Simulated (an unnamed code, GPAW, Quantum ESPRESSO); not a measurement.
# Monolayer H-TiS2: surface electronic structure, part 3 of 6

Wanted: the bands by layer, the work function or ionisation potential, and valence spectra of monolayer H-TiS2.

unnamed code, Quantum ESPRESSO 7.5 and GPAW 26.7.0; DFT, PBEsol, plane-wave PAW, default files, scalar-relativistic (the session's first sound run).

So far, gap on the k-mesh (eV): step 3 (relaxation) 0.708.

### 4. Bands by layer (continued)

Regions along c: top from 10.1 to 14.5 Å, middle from 8.4 to 9.6 Å.

States with weight above 0.08 nearest the zero at K of the zone, within the window kept, -4.5 to 3.6 eV (levels that the program groups as degenerate share a row):

```
E (eV)  weight, total  weight, top  weight, middle
 -3.53           1.00         0.27            0.18
 -3.31           1.00         0.33            0.09
 -3.19           1.00         0.28            0.19
 -2.53           1.00         0.27            0.32
 -1.98           1.00         0.39            0.04
 -0.46           1.00         0.27            0.24
  1.27           1.00         0.06            0.79
  2.21           1.00         0.03            0.72
  3.52           1.00         0.05            0.81
```

States with weight above 0.08 nearest the zero at Γ of the zone, within the window kept, -4.5 to 3.6 eV (levels that the program groups as degenerate share a row):

```
E (eV)  weight, total  weight, top  weight, middle
 -4.10           1.00         0.25            0.36
 -1.34           2.00         0.32            0.95
 -0.38           1.00         0.32            0.09
 -0.33           2.00         0.44            0.61
  1.78           1.00         0.14            0.47
  3.22           2.00         0.42            0.81
  3.49           2.00         0.47            0.92
```

States with weight above 0.08 nearest the zero at M of the zone, within the window kept, -4.5 to 3.6 eV (levels that the program groups as degenerate share a row):

```
E (eV)  weight, total  weight, top  weight, middle
 -4.47           1.00         0.29            0.17
 -3.37           1.00         0.35            0.09
 -2.74           1.00         0.26            0.33
 -1.67           1.00         0.24            0.26
 -0.61           1.00         0.32            0.14
 -0.32           1.00         0.29            0.19
  0.68           1.00         0.12            0.56
  2.60           1.00         0.03            0.87
  2.92           1.00         0.03            0.80
```

The largest force component on a free atom is 0.059 eV/Å, a little over the usual target of 0.03 eV/Å.

### 5. Quantum ESPRESSO: self-consistent run

This step: DFT, PBEsol, plane waves, ultrasoft GBRV pseudopotentials, scalar-relativistic (Quantum ESPRESSO 7.5).

The main run's cell is run in Quantum ESPRESSO, with other potentials, to see which digits hang on the program.

The input, scf.in:

```
&control
  calculation = 'scf'
  prefix = 'pes'
  outdir = './tmp'
  pseudo_dir = './pp'
  tprnfor = .true.
/
&system
  ibrav = 0
  nat = 3
  ntyp = 2
  ecutwfc = 40.0
  ecutrho = 200.0
  occupations = 'smearing'
  nbnd = 20
  smearing = 'fd'
  degauss = 0.00147
/
&electrons
  conv_thr = 3e-09
  mixing_beta = 0.3
  electron_maxstep = 120
  mixing_mode = 'local-TF'
/
ATOMIC_SPECIES
S 32.0600 s_pbesol_v1.4.uspp.F.UPF
Ti 47.8670 ti_pbesol_v1.4.uspp.F.UPF
CELL_PARAMETERS angstrom
 3.348152135 0.000000000 0.000000000
 -1.674076068 2.899584805 0.000000000
 0.000000000 0.000000000 18.010535854
ATOMIC_POSITIONS crystal
S 0.666666667 0.333333333 0.582478688
Ti 0.333333333 0.666666667 0.500000000
S 0.666666667 0.333333333 0.417521312
K_POINTS automatic
12 12 1 0 0 0
```

Command:

```
$ OMP_NUM_THREADS=1 mpirun -n 8 pw.x -nk 8 -in scf.in > scf.out
```

Numbers of over 12 decimals in the logs are rounded to 6 here.

Log:

```text
Program PWSCF v.7.5 starts

     This program is part of the open-source Quantum ESPRESSO suite
     for quantum simulation of materials; please cite
         "P. Giannozzi et al., J. Phys.:Condens. Matter 21 395502 (2009);
         "P. Giannozzi et al., J. Phys.:Condens. Matter 29 465901 (2017);
         "P. Giannozzi et al., J. Chem. Phys. 152 154105 (2020);
          URL
     in publications or presentations arising from this work. More details at

     Parallel version (MPI & OpenMP), running on       8 processor cores
     Number of MPI processes:                 8
     Threads/MPI process:                     1

     MPI processes distributed on     1 nodes
     382538 MiB available memory on the printing compute node when the environment starts

     Current dimensions of program PWSCF are:
     Max number of different atomic species (ntypx) = 10
     Max number of k-points (npk) =  40000
     Max angular momentum in pseudopotentials (lmaxx) =  4
     Message from routine setup:
     using ibrav=0 with symmetry is DISCOURAGED, use correct ibrav instead

     K-points division:     npool     =       8
     Subspace diagonalization in iterative solution of the eigenvalue problem:
     a serial algorithm will be used

     G-vector sticks info
     --------------------
     sticks:   dense  smooth     PW     G-vecs:    dense   smooth      PW
     Sum         559     439    139                56511    40331    6729

     Using Slab Decomposition

     bravais-lattice index     =            0
     lattice parameter (alat)  =       6.3271  a.u.
     unit-cell volume          =    1179.9517 (a.u.)^3
     number of atoms/cell      =            3
     number of atomic types    =            2
     number of electrons       =        24.00
     number of Kohn-Sham states=           20
     kinetic-energy cutoff     =      40.0000  Ry
     charge density cutoff     =     200.0000  Ry
     scf convergence threshold =      3.0E-09
     mixing beta               =       0.3000
     number of iterations used =            8  local-TF  mixing
     Exchange-correlation= SLA  PW   PSX  PSC
                           (   1   4  10   8   0   0   0)

     celldm(1)=   6.327091  celldm(2)=   0.000000  celldm(3)=   0.000000
     celldm(4)=   0.000000  celldm(5)=   0.000000  celldm(6)=   0.000000

     crystal axes: (cart. coord. in units of alat)
               a(1) = (   1.000000   0.000000   0.000000 )
               a(2) = (  -0.500000   0.866025   0.000000 )
               a(3) = (   0.000000   0.000000   5.379247 )

     reciprocal axes: (cart. coord. in units 2 pi/alat)
               b(1) = (  1.000000  0.577350 -0.000000 )
               b(2) = (  0.000000  1.154701  0.000000 )
               b(3) = (  0.000000 -0.000000  0.185900 )

     PseudoPot. # 1 for S  read from file:
     ./pp/s_pbesol_v1.4.uspp.F.UPF
     Pseudo is Ultrasoft + core correction, Zval =  6.0
     Generated by new atomic code, or converted to UPF format
     Using radial grid of  907 points,  6 beta functions with:
                l(1) =   0
                l(2) =   0
                l(3) =   1
                l(4) =   1
                l(5) =   2
                l(6) =   2
     Q(r) pseudized with  8 coefficients,  rinner =    1.300   1.300   1.300
                                                       1.300   1.300

     PseudoPot. # 2 for Ti read from file:
     ./pp/ti_pbesol_v1.4.uspp.F.UPF
     Pseudo is Ultrasoft + core correction, Zval = 12.0
     Generated by new atomic code, or converted to UPF format
     Using radial grid of  851 points,  6 beta functions with:
                l(1) =   0
                l(2) =   0
                l(3) =   1
                l(4) =   1
                l(5) =   2
                l(6) =   2
     Q(r) pseudized with  6 coefficients,  rinner =    1.000   1.000   1.000
                                                       1.000   1.000

     atomic species   valence    mass     pseudopotential
     S                 6.00    32.06000     S ( 1.00)
     Ti               12.00    47.86700     Ti( 1.00)

     12 Sym. Ops. (no inversion) found

   Cartesian axes

     site n.     atom                  positions (alat units)
         1        S      tau(   1) = (   0.5000000   0.2886751   3.1332965  )
         2        Ti     tau(   2) = (  -0.0000000   0.5773503   2.6896233  )
         3        S      tau(   3) = (   0.5000000   0.2886751   2.2459501  )

     number of k points=    19  Fermi-Dirac smearing, width (Ry)=  0.0015
                       cart. coord. in units 2pi/alat
        k(    1) = (   0.0000000   0.0000000   0.0000000), wk =   0.0138889
        k(    2) = (   0.0000000   0.0962250   0.0000000), wk =   0.0833333
        k(    3) = (   0.0000000   0.1924501   0.0000000), wk =   0.0833333
        k(    4) = (   0.0000000   0.2886751   0.0000000), wk =   0.0833333
        k(    5) = (   0.0000000   0.3849002   0.0000000), wk =   0.0833333
        k(    6) = (   0.0000000   0.4811252   0.0000000), wk =   0.0833333
        k(    7) = (   0.0000000  -0.5773503   0.0000000), wk =   0.0416667
        k(    8) = (   0.0833333   0.1443376   0.0000000), wk =   0.0833333
        k(    9) = (   0.0833333   0.2405626   0.0000000), wk =   0.1666667
        k(   10) = (   0.0833333   0.3367877   0.0000000), wk =   0.1666667
        k(   11) = (   0.0833333   0.4330127   0.0000000), wk =   0.1666667
        k(   12) = (   0.0833333   0.5292377   0.0000000), wk =   0.1666667
        k(   13) = (   0.1666667   0.2886751   0.0000000), wk =   0.0833333
        k(   14) = (   0.1666667   0.3849002   0.0000000), wk =   0.1666667
        k(   15) = (   0.1666667   0.4811252   0.0000000), wk =   0.1666667
        k(   16) = (   0.1666667   0.5773503   0.0000000), wk =   0.0833333
        k(   17) = (   0.2500000   0.4330127   0.0000000), wk =   0.0833333
        k(   18) = (   0.2500000   0.5292377   0.0000000), wk =   0.1666667
        k(   19) = (   0.3333333   0.5773503   0.0000000), wk =   0.0277778

     Dense  grid:    56511 G-vectors     FFT dimensions: (  30,  30, 160)

     Smooth grid:    40331 G-vectors     FFT dimensions: (  25,  25, 144)

     Check: negative core charge=   -0.000001

     Initial potential from superposition of free atoms

     starting charge      22.9999, renormalised to      24.0000

     negative rho (up, down):  3.860E-03 0.000E+00
     Starting wfcs are   18 randomized atomic wfcs +    2 random wfcs

[...]
total energy              =    -167.42699071 Ry
     estimated scf accuracy    <       0.00031742 Ry

     iteration #  9     ecut=    40.00 Ry     beta= 0.30
     Davidson diagonalization with overlap
     ethr =  1.32E-06,  avg # of iterations =  6.5

     negative rho (up, down):  4.858E-03 0.000E+00

     total energy              =    -167.42707403 Ry
     estimated scf accuracy    <       0.00011099 Ry

     iteration # 10     ecut=    40.00 Ry     beta= 0.30
     Davidson diagonalization with overlap
     ethr =  4.62E-07,  avg # of iterations =  5.0

     negative rho (up, down):  3.913E-03 0.000E+00

     total energy              =    -167.42709279 Ry
     estimated scf accuracy    <       0.00003022 Ry

     iteration # 11     ecut=    40.00 Ry     beta= 0.30
     Davidson diagonalization with overlap
     ethr =  1.26E-07,  avg # of iterations =  4.3

     negative rho (up, down):  3.780E-03 0.000E+00

     total energy              =    -167.42709827 Ry
     estimated scf accuracy    <       0.00000440 Ry

     iteration # 12     ecut=    40.00 Ry     beta= 0.30
     Davidson diagonalization with overlap
     ethr =  1.83E-08,  avg # of iterations =  2.0

     negative rho (up, down):  3.812E-03 0.000E+00

     total energy              =    -167.42709937 Ry
     estimated scf accuracy    <       0.00000035 Ry

     iteration # 13     ecut=    40.00 Ry     beta= 0.30
     Davidson diagonalization with overlap
     ethr =  1.46E-09,  avg # of iterations =  2.7

     negative rho (up, down):  3.814E-03 0.000E+00

     total energy              =    -167.42709941 Ry
     estimated scf accuracy    <       0.00000004 Ry

     iteration # 14     ecut=    40.00 Ry     beta= 0.30
     Davidson diagonalization with overlap
     ethr =  1.69E-10,  avg # of iterations =  3.6

     negative rho (up, down):  3.816E-03 0.000E+00

     total energy              =    -167.42709943 Ry
     estimated scf accuracy    <          4.6E-09 Ry

     iteration # 15     ecut=    40.00 Ry     beta= 0.30
     Davidson diagonalization with overlap
     ethr =  1.92E-11,  avg # of iterations =  2.8

     negative rho (up, down):  3.820E-03 0.000E+00

     End of self-consistent calculation

          k = 0.0000 0.0000 0.0000 (  5025 PWs)   bands (ev):

   -58.7103 -35.0411 -35.0411 -34.9832 -15.1570 -13.8275  -6.3509  -3.5922
    -3.5922  -2.6276  -2.5731  -2.5731  -0.4660   0.9736   0.9736   1.2384
     1.2384   3.5241   4.0305   4.0658

          k = 0.0000 0.0962 0.0000 (  5053 PWs)   bands (ev):

   -58.7092 -35.0517 -35.0435 -34.9810 -15.0787 -13.7831  -6.2664  -3.8330
    -3.5420  -3.0228  -2.7013  -2.3457  -0.5530   0.8712   1.0847   1.1013
     1.1422   3.7006   4.1894   4.3413

          k = 0.0000 0.1925 0.0000 (  5077 PWs)   bands (ev):

   -58.7063 -35.0809 -35.0501 -34.9752 -14.8559 -13.6568  -6.0372  -4.4290
    -3.5873  -3.4045  -3.0081  -2.3106  -0.8407   0.8262   0.8722   0.9116
     1.3983   4.0902   4.5464   4.9608

          k = 0.0000 0.2887 0.0000 (  5061 PWs)   bands (ev):

   -58.7024 -35.1204 -35.0591 -34.9672 -14.5272 -13.4704  -5.7841  -5.0968
    -4.2696  -3.3583  -3.2169  -2.4124  -1.2454   0.6602   0.7899   1.0588
     1.7159   4.6490   5.1150   5.4804

          k = 0.0000 0.3849 0.0000 (  5039 PWs)   bands (ev):

   -58.6984 -35.1595 -35.0681 -34.9591 -14.1619 -13.2646  -6.0579  -5.2075
    -4.9425  -3.6569  -3.0329  -2.5099  -1.5376   0.4726   0.7639   1.4454
     1.9613   5.1047   5.8281   5.8462

          k = 0.0000 0.4811 0.0000 (  5053 PWs)   bands (ev):

   -58.6955 -35.1880 -35.0746 -34.9533 -13.8632 -13.0984  -6.5335  -5.4350
    -5.0431  -3.8523  -2.9033  -2.5595  -1.5993   0.3749   0.7138   1.7851
     2.1061   4.6341   5.9685   6.0771

          k = 0.0000-0.5774 0.0000 (  5050 PWs)   bands (ev):

   -58.6945 -35.1984 -35.0770 -34.9511 -13.7453 -13.0336  -6.7207  -5.6157
    -4.9857  -3.9198  -2.8575  -2.5728  -1.5692   0.3479   0.6740   1.9191
     2.1529   4.3553   5.9404   6.0186

          k = 0.0833 0.1443 0.0000 (  5079 PWs)   bands (ev):

   -58.7072 -35.0711 -35.0485 -34.9770 -14.9281 -13.6977  -6.1088  -4.2365
    -3.4631  -3.3833  -2.9980  -2.2489  -0.7427   0.7708   0.9092   0.9804
     1.3410   3.9715   4.4291   4.8195

          k = 0.0833 0.2406 0.0000 (  5054 PWs)   bands (ev):

[...]
1.6817   4.4479   4.8918   5.3678

          k = 0.0833 0.3368 0.0000 (  5055 PWs)   bands (ev):

[...]
1.9645   5.0628   5.5495   5.8403

          k = 0.0833 0.4330 0.0000 (  5034 PWs)   bands (ev):

[...]
2.1149   5.0234   6.0953   6.3028

          k = 0.0833 0.5292 0.0000 (  5035 PWs)   bands (ev):

[...]
2.1158   4.5155   6.3052   6.3638

          k = 0.1667 0.2887 0.0000 (  5045 PWs)   bands (ev):

[...]
1.9995   5.0140   5.4463   5.9096

          k = 0.1667 0.3849 0.0000 (  5036 PWs)   bands (ev):

[...]
2.1754   5.4536   6.0723   6.1644

          k = 0.1667 0.4811 0.0000 (  5028 PWs)   bands (ev):

[...]
2.1857   4.8965   6.6821   6.9020

          k = 0.1667 0.5774 0.0000 (  5038 PWs)   bands (ev):

   -58.6936 -35.1858 -35.1011 -34.9493 -13.6618 -12.9741  -6.3930  -5.6657
    -4.9334  -4.1101  -3.9430  -2.6123  -1.2814   0.2779   0.8953   1.6872
     2.1333   4.5975   6.8838   7.2079

          k = 0.2500 0.4330 0.0000 (  5030 PWs)   bands (ev):

   -58.6945 -35.1697 -35.1062 -34.9511 -13.7697 -13.0320  -6.0738  -5.4579
    -4.8932  -4.2916  -4.1499  -2.5410  -1.3291   0.3922   0.8402   1.3741
     2.2303   5.1889   6.3569   6.8845

          k = 0.2500 0.5292 0.0000 (  5010 PWs)   bands (ev):

   -58.6930 -35.1721 -35.1214 -34.9482 -13.6135 -12.9387  -6.0239  -5.7014
    -4.9183  -4.6465  -4.1970  -2.6570  -1.1315   0.1352   1.1013   1.5331
     2.2042   4.7715   6.2463   7.5140

          k = 0.3333 0.5774 0.0000 (  4986 PWs)   bands (ev):

   -58.6925 -35.1620 -35.1379 -34.9471 -13.5582 -12.9031  -5.7768  -5.5544
    -5.4381  -4.7769  -4.2262  -2.7097  -0.9806  -0.0364   1.2674   1.5345
     2.2168   4.6963   5.9680   7.8913

     the Fermi energy is    -1.9185 ev

!    total energy              =    -167.42709943 Ry
     estimated scf accuracy    <          1.6E-09 Ry
     smearing contrib. (-TS)   =      -0.00000000 Ry
     internal energy E=F+TS    =    -167.42709943 Ry

     The total energy is F=E-TS. E is the sum of the following terms:
     one-electron contribution =    -761.23057513 Ry
     hartree contribution      =     380.53746283 Ry
     xc contribution           =     -34.56035626 Ry
     ewald contribution        =     247.82636913 Ry

     convergence has been achieved in  15 iterations

     negative rho (up, down):  3.820E-03 0.000E+00

     Forces acting on atoms (cartesian axes, Ry/au):

     atom    1 type  1   force =    -0.00000000    0.00000000    0.00220497
     atom    2 type  2   force =     0.00000000    0.00000000    0.00000000
     atom    3 type  1   force =     0.00000000    0.00000000   -0.00220497

     Total force =     0.003118     Total SCF correction =     0.000082

     XML data file, charge density, pseudopotentials, collected wavefunctions

     Called by init_run:

     Called by electrons:

     Called by c_bands:

     Called by *egterg:

     Called by h_psi:

     General routines

     Parallel routines

=------------------------------------------------------------------------------=
   JOB DONE.
=------------------------------------------------------------------------------=
```

This step gave:

```
free energy       : -2277.9617 eV
Fermi energy      : -1.918 eV
gap on the k-mesh : 0.6496 eV
```

### 6. Quantum ESPRESSO: planar potential

pp.x writes the bare plus Hartree potential and average.x takes its planar mean, whose flat part in the vacuum is the vacuum level.

The input, pp.in:

```
&inputpp
  prefix = 'pes'
  outdir = './tmp'
  filplot = 'v.dat'
  plot_num = 11
/
```

The input, average.in:

```
1
v.dat
1.0
400
3
3.779
```

Command:

```
$ OMP_NUM_THREADS=1 pp.x -in pp.in > pp.out
$ OMP_NUM_THREADS=1 average.x < average.in > average.out
```

Log:

```text
[banner, memory and clock lines left out]
Program POST-PROC v.7.5 starts

          URL

     ./tmp/pes.save/

     IMPORTANT: XC functional enforced from input :
     Exchange-correlation= PBESOL
                           (   1   4  10   8   0   0   0)
     Any further DFT definition will be discarded
     Please, verify this is what you really want

     G-vector sticks info

     Check: negative core charge=   -0.000001

     negative rho (up, down):  3.820E-03 0.000E+00

     Calling punch_plot, plot_num =  11
     Writing data to file  v.dat
     Message from routine chdens:
     namelist plot not found or invalid, exiting
```

Numbers from this step:

```yaml
ionisation_potential_upper_face: 6.750 eV
upper_vacuum_level_less_the_lowest_empty_level_kohn_sham_affinity: 6.126 eV
ionisation_potential_lower_face: 6.750 eV
gap_on_the_path: 0.624 eV
```

From the valence-band maximum. Planar mean, electrostatic potential against z:

```
z (Å)  planar mean, electrostatic potential (eV)
  0.0                                       6.75
  0.5                                       6.75
  1.0                                       6.75
  1.5                                       6.75
  2.0                                       6.75
  2.5                                       6.75
  3.0                                       6.75
  3.5                                       6.75
  4.0                                       6.75
  4.5                                       6.75
  5.0                                       6.73
  5.5                                       6.67
  6.0                                       6.36
  6.5                                       4.85
  7.0                                      -1.99
  7.5                                      -10.9
  8.0                                      -6.00
  8.5                                      -7.31
  9.0                                      -14.6
  9.5                                      -7.50
 10.0                                      -5.84
 10.5                                      -11.0
 11.0                                      -2.23
 11.5                                       4.78
 12.0                                       6.35
 12.5                                       6.67
 13.0                                       6.73
 13.5                                       6.75
 14.0                                       6.75
 14.5                                       6.75
 15.0                                       6.75
 15.5                                       6.75
 16.0                                       6.75
 16.5                                       6.75
 17.0                                       6.75
 17.5                                       6.75
```

(Part 3 of 6 ends here.)

[Logs are printed without paths, hosts, clocks, repeated set-up lines and the standing remarks that a program may print on its own settings, such as how far it seeks lower states.]

[Hosts, paths, dates, database ids (printed as entryN), source tags and the programs' standing remarks are cut or masked in the printed files.]

[Maps of the electrostatic potential energy from the unnamed code leave out the sawtooth potential of an applied field or a dipole correction, so their vacuum need not be flat; work functions include it.]
